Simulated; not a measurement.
# FeNi3 (Awaruite): which magnetic order is lowest

Does FeNi3 (Awaruite) prefer parallel or opposed moments?

Main program and level: unnamed code; PBE; plane-wave spin-polarised DFT, collinear, default PAW files, self-consistent single point.

This is a report of a sequence of runs, with most program output left out.

**1. Set-up**

Symmetry: Pm-3m, No. 221, cubic system. Conventional cell: a = 3.545 Å, b = 3.545 Å, c = 3.545 Å, α = 90.00°, β = 90.00°, γ = 90.00°. Nearest to Fe lie 12 Ni at 2.51 Å. Nearest to Ni lie 4 Fe at 2.51 Å and 8 Ni at 2.51 Å. Farther neighbours are not listed.

As a file:

```cif
data_structure
_symmetry_space_group_name_H-M 'P 1'
_symmetry_Int_Tables_number 1
_cell_length_a 3.5450
_cell_length_b 3.5450
_cell_length_c 3.5450
_cell_angle_alpha 90.000
_cell_angle_beta 90.000
_cell_angle_gamma 90.000
_cell_volume 44.55
loop_
_atom_site_label
_atom_site_type_symbol
_atom_site_fract_x
_atom_site_fract_y
_atom_site_fract_z
_atom_site_occupancy
Fe1 Fe 0.00000 0.00000 0.00000 1
Ni2 Ni 0.00000 0.50000 0.50000 1
Ni3 Ni 0.50000 0.00000 0.50000 1
Ni4 Ni 0.50000 0.50000 0.00000 1
```

**2. Order 1, typed as ferro ++++**

The density is converged from the given moments; the state reached depends on that start.

All moments start parallel, the simplest order.

Contents of input.yaml:

```yaml
crystal:
  lattice:
    - [3.545, 0.0, 0.0]
    - [0.0, 3.545, 0.0]
    - [0.0, 0.0, 3.545]
  atoms:
    - { symbol: Fe, position: [0.0, 0.0, 0.0], spin: 2.8 }
    - { symbol: Ni, position: [0.0, 0.5, 0.5], spin: 1.0 }
    - { symbol: Ni, position: [0.5, 0.0, 0.5], spin: 1.0 }
    - { symbol: Ni, position: [0.5, 0.5, 0.0], spin: 1.0 }
magnetization:
  spin_polarized: true
kpoints:
  mp_grid: { grid: [12, 12, 12] }
hamiltonian:
  xc: pbe
scf:
  occupations: { method: fermi_dirac, width: 0.05 }
  lower_state_search: "off"
checkpoint:
  write: ground.run
  compress: false
  write_wavefunctions: false
  write_every: 100000
```

The run is started by

```console
$ dft run input.yaml --threads 2 --pin off --max-ram 5120MiB --backend cpu --events-out ev --progress --plain --runs-dir out
```

Wall time 14 s (2 threads of Arm Neoverse V1, shared host); peak memory 0.49 GiB.

Site moment by atom:

```csv
atom,site moment (μB)
Fe1,2.91
Ni2,0.69
Ni3,0.69
Ni4,0.69
```

The run ends ferromagnetic, with moments up to 2.91 μB.

**3. Start 2: antiferro q=(0,0,1/2) +−+−−+−+**

Wavevectors q are in fractions of the reciprocal vectors of the first cell as typed.

Now an order with opposed moments, at the same cutoff and smearing.

The cell is doubled to 8 atoms to hold this order.

input.yaml, the sections that differ from step 2:

```yaml
crystal:
  lattice:
    - [3.545, 0.0, 0.0]
    - [0.0, 3.545, 0.0]
    - [0.0, 0.0, 7.09]
  atoms:
    - { symbol: Fe, position: [0.0, 0.0, 0.0], spin: 2.8 }
    - { symbol: Fe, position: [0.0, 0.0, 0.5], spin: -2.8 }
    - { symbol: Ni, position: [0.0, 0.5, 0.25], spin: 1.0 }
    - { symbol: Ni, position: [0.0, 0.5, 0.75], spin: -1.0 }
    - { symbol: Ni, position: [0.5, 0.0, 0.25], spin: -1.0 }
    - { symbol: Ni, position: [0.5, 0.0, 0.75], spin: 1.0 }
    - { symbol: Ni, position: [0.5, 0.5, 0.0], spin: -1.0 }
    - { symbol: Ni, position: [0.5, 0.5, 0.5], spin: 1.0 }
kpoints:
  mp_grid: { grid: [12, 12, 6] }
# magnetization, hamiltonian, scf, checkpoint: as in step 2
```

Elapsed: 87 s, on 2 threads; peak memory 1.1 GiB.

Site moment by atom:

```csv
atom,site moment (μB)
Fe1,2.95
Fe2,-2.95
Ni3,0.00
Ni4,0.00
Ni5,0.00
Ni6,0.00
Ni7,0.37
Ni8,-0.37
```

The run ends antiferromagnetic, with moments up to 2.95 μB; some typed moments turned over, 59.0 meV an atom above the first run in free energy.

**4. Start 3: antiferro q=(0,0,1/2) +−+−−++−**

A self-consistent run from these starting moments shows which magnetic state they lead to.

This order needs a doubled cell of 8 atoms.

Edit input.yaml of step 3 so:

```diff
@@ -12,4 +12,4 @@
     - { symbol: Ni, position: [0.5, 0.0, 0.75], spin: 1.0 }
-    - { symbol: Ni, position: [0.5, 0.5, 0.0], spin: -1.0 }
-    - { symbol: Ni, position: [0.5, 0.5, 0.5], spin: 1.0 }
+    - { symbol: Ni, position: [0.5, 0.5, 0.0], spin: 1.0 }
+    - { symbol: Ni, position: [0.5, 0.5, 0.5], spin: -1.0 }
 magnetization:
```

Elapsed: 87 s, on 2 threads; peak memory 1.1 GiB; 2.9 min of CPU time.

Site moment by atom:

```csv
atom,site moment (μB)
Fe1,2.95
Fe2,-2.95
Ni3,0.00
Ni4,0.00
Ni5,0.00
Ni6,0.00
Ni7,0.37
Ni8,-0.37
```

The run ends antiferromagnetic, with moments up to 2.95 μB; some typed moments fell under 0.15 μB, 59.0 meV an atom above the first run in free energy.

**5. Run 4 (antiferro q=(0,1/2,1/2) +−+−+−+−)**

The cell is doubled to 8 atoms to hold this order.

This run holds the same structure in another cell (b 3.545 → 7.090 Å, c 7.090 → 5.013 Å, α 90.0 → 45.0°).

input.yaml, the sections that differ from step 4:

```yaml
crystal:
  lattice:
    - [3.545, 0.0, 0.0]
    - [0.0, 7.09, 0.0]
    - [0.0, 3.545, 3.545]
  atoms:
    - { symbol: Fe, position: [0.0, 0.0, 0.0], spin: 2.8 }
    - { symbol: Fe, position: [0.0, 0.5, 0.0], spin: -2.8 }
    - { symbol: Ni, position: [0.0, 0.0, 0.5], spin: 1.0 }
    - { symbol: Ni, position: [0.0, 0.5, 0.5], spin: -1.0 }
    - { symbol: Ni, position: [0.5, 0.75, 0.5], spin: 1.0 }
    - { symbol: Ni, position: [0.5, 0.25, 0.5], spin: -1.0 }
    - { symbol: Ni, position: [0.5, 0.25, 0.0], spin: 1.0 }
    - { symbol: Ni, position: [0.5, 0.75, 0.0], spin: -1.0 }
kpoints:
  mp_grid: { grid: [12, 6, 12] }
# magnetization, hamiltonian, scf, checkpoint: as in step 4
```

It took 2.7 min on 2 threads; peak memory 1.6 GiB.

The run ends antiferromagnetic, with moments up to 2.92 μB; some typed moments fell under 0.15 μB, 65.5 meV an atom above the first run in free energy.

**6. Run 5 (antiferro q=(0,0,1/2) +−+−+−+−)**

The cell is doubled to 8 atoms to hold this order.

input.yaml, the sections that differ from step 5:

```yaml
crystal:
  lattice:
    - [3.545, 0.0, 0.0]
    - [0.0, 3.545, 0.0]
    - [0.0, 0.0, 7.09]
  atoms:
    - { symbol: Fe, position: [0.0, 0.0, 0.0], spin: 2.8 }
    - { symbol: Fe, position: [0.0, 0.0, 0.5], spin: -2.8 }
    - { symbol: Ni, position: [0.0, 0.5, 0.25], spin: 1.0 }
    - { symbol: Ni, position: [0.0, 0.5, 0.75], spin: -1.0 }
    - { symbol: Ni, position: [0.5, 0.0, 0.25], spin: 1.0 }
    - { symbol: Ni, position: [0.5, 0.0, 0.75], spin: -1.0 }
    - { symbol: Ni, position: [0.5, 0.5, 0.0], spin: 1.0 }
    - { symbol: Ni, position: [0.5, 0.5, 0.5], spin: -1.0 }
kpoints:
  mp_grid: { grid: [12, 12, 6] }
# magnetization, hamiltonian, scf, checkpoint: as in step 5
```

Wall time 98 s (2 threads); peak memory 1.1 GiB.

The run ends antiferromagnetic, with moments up to 2.95 μB; some typed moments fell under 0.15 μB, 59.0 meV an atom above the first run in free energy.

**7. Start 6: antiferro q=(0,0,1/2) +−+−+−−+**

This order needs a doubled cell of 8 atoms.

Edit input.yaml of step 6 so:

```diff
@@ -12,4 +12,4 @@
     - { symbol: Ni, position: [0.5, 0.0, 0.75], spin: -1.0 }
-    - { symbol: Ni, position: [0.5, 0.5, 0.0], spin: 1.0 }
-    - { symbol: Ni, position: [0.5, 0.5, 0.5], spin: -1.0 }
+    - { symbol: Ni, position: [0.5, 0.5, 0.0], spin: -1.0 }
+    - { symbol: Ni, position: [0.5, 0.5, 0.5], spin: 1.0 }
 magnetization:
```

Wall time 1.8 min (2 threads); peak memory 1.1 GiB.

The run ends antiferromagnetic, with moments up to 2.95 μB; some typed moments turned over, 59.0 meV an atom above the first run in free energy.

**8. Ranking**

Lowest of the starts tried; no proof of the ground state; «order kept» is no where a typed moment turned over or fell under 0.15 μB. Ranking, by row:

```csv
typed order,final state,order kept,energy over the lowest (meV an atom),energy (meV a magnetic atom),largest moment (μB),net moment (μB a cell),atoms
ferro ++++,ferromagnetic,yes,0,0,2.913,4.815,4
"antiferro q=(0,0,1/2) +-+-+-+-",antiferromagnetic,no,59.03,59.03,2.948,0,8
"antiferro q=(0,0,1/2) +-+--+-+",antiferromagnetic,no,59.03,59.03,2.948,0,8
"antiferro q=(0,0,1/2) +-+--++-",antiferromagnetic,no,59.03,59.03,2.948,0,8
"antiferro q=(0,0,1/2) +-+-+--+",antiferromagnetic,no,59.03,59.03,2.948,0,8
"antiferro q=(0,1/2,1/2) +-+-+-+-",antiferromagnetic,no,65.55,65.55,2.92,0,8
```

**9. Results**

```json
{
  "lowest state found": "ferromagnetic (typed ferro ++++)",
  "largest site moment in that state": "2.91 μB",
  "net moment a cell in that state": "4.82 μB",
  "next state": "antiferromagnetic, 59.0 meV a magnetic atom higher"
}
```

In words: Of the runs that finished, the ferromagnetic state from the start «ferro ++++» lies lowest, with moments up to 2.91 μB, 59 meV a magnetic atom below the next, an antiferromagnetic state. 5 of 6 starts lost or turned typed moments, so their energies belong to the state reached, not the one typed.

To bear in mind: Only free energies at a smearing of 0.05 eV are compared; with states at the Fermi level the differences shift at zero width. Only the starts of this study were tried; further patterns, canted and longer-period orders are not in the ranking. The cell is a database entry; whether it is the phase that this substance takes at low temperature was not checked, so the results belong to this structure alone. The program's own search for lower states was off in the run that this rests on.

[Logs and program files are shortened in this print: banners, set-up blocks, solver, clock and traceback lines can be left out without a mark of their own.]

[Logs are printed without paths, hosts, clocks, repeated set-up lines and the standing remarks that a program may print on its own settings, such as how far it seeks lower states.]

[Hosts, paths, dates, database ids (printed as entryN), source tags and the programs' standing remarks are cut or masked in the printed files.]

[Where a cell is said to come from a database of computed structures, the database is the Materials Project.]
